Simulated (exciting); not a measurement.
Two BSE runs for the Mg K edge of Mg3ZnO4, space group R-3m. Run A: exciting, all-electron LAPW+lo, LDA, exchange and screened direct term (singlet BSE), 3×3×3 shifted k points, 28 conduction bands, |G+q| up to 3 bohr⁻¹, full RPA screening with nempty = 55, Lorentzian half width 0.45 eV. Run B has a fault in its input.

Energy from the Kohn–Sham onset, core level to the lowest empty state found on the meshes used; one zero for both, scaled to A's maximum:

| E (eV) | A | B |
| --- | --- | --- |
| -4.5 | 0.01 | 0.03 |
| -4.0 | 0.02 | 0.04 |
| -3.5 | 0.02 | 0.04 |
| -3.0 | 0.02 | 0.06 |
| -2.5 | 0.03 | 0.08 |
| -2.0 | 0.03 | 0.11 |
| -1.5 | 0.04 | 0.19 |
| -1.0 | 0.06 | 0.37 |
| -0.5 | 0.08 | 0.71 |
| 0.0 | 0.13 | 1.04 |
| 0.5 | 0.23 | 1.43 |
| 1.0 | 0.33 | 1.21 |
| 1.5 | 0.53 | 0.92 |
| 2.0 | 0.66 | 0.70 |
| 2.5 | 0.72 | 0.63 |
| 3.0 | 0.65 | 0.64 |
| 3.5 | 0.61 | 0.69 |
| 4.0 | 0.65 | 0.66 |
| 4.5 | 0.62 | 0.77 |
| 5.0 | 0.66 | 0.79 |
| 5.5 | 0.78 | 0.74 |
| 6.0 | 0.86 | 0.78 |
| 6.5 | 0.83 | 0.75 |
| 7.0 | 0.87 | 0.63 |
| 7.5 | 0.88 | 0.63 |
| 8.0 | 0.86 | 0.62 |
| 8.5 | 0.85 | 0.56 |
| 9.0 | 0.97 | 0.43 |
| 9.5 | 0.93 | 0.36 |
| 10.0 | 0.75 | 0.27 |
| 10.5 | 0.65 | 0.22 |
| 11.0 | 0.51 | 0.17 |
| 11.5 | 0.36 | 0.15 |
| 12.0 | 0.27 | 0.14 |
| 12.5 | 0.23 | 0.15 |
| 13.0 | 0.23 | 0.14 |
| 13.5 | 0.22 | 0.13 |
| 14.0 | 0.19 | 0.13 |
| 14.5 | 0.19 | 0.14 |
| 15.0 | 0.18 | 0.15 |
| 15.5 | 0.19 | 0.16 |
| 16.0 | 0.22 | 0.16 |

Q: What most likely went wrong in run B?

Far too few empty states in the screening (empty states in the screening from 55 to 3). The spectrum differs from run A by 66 % r.m.s. Moving the earlier curve by -2.1 eV leaves 35 %. The highest maximum lies at 0.6 eV (1.44), against 9.2 eV (1.00). The first bright state moves from -0.87 to -0.93 eV. Too few states underscreen, so the attraction is too strong. Other settings could leave a like mark; this is the change that was made.

What the underlying runs cost (exciting, LDA, LAPW, Mg3ZnO4, 8 atoms, k-mesh 3×3×3), all on 4 MPI ranks of Intel Xeon at 2.70GHz, shared host:

| run | empty bands | wall time |
| --- | --- | --- |
| SCF | – | 2.4 min |
| core-level BSE, from stored matrix elements | 28 | 15 min |
| core-level BSE, from stored matrix elements (altered settings) | 28 | 9.4 min |

Each time is that of one step. Some steps read the files of earlier runs, which need not all be listed here.

[Hosts, paths, dates, database ids (printed as entryN), source tags and the programs' standing remarks are cut or masked in the printed files.]
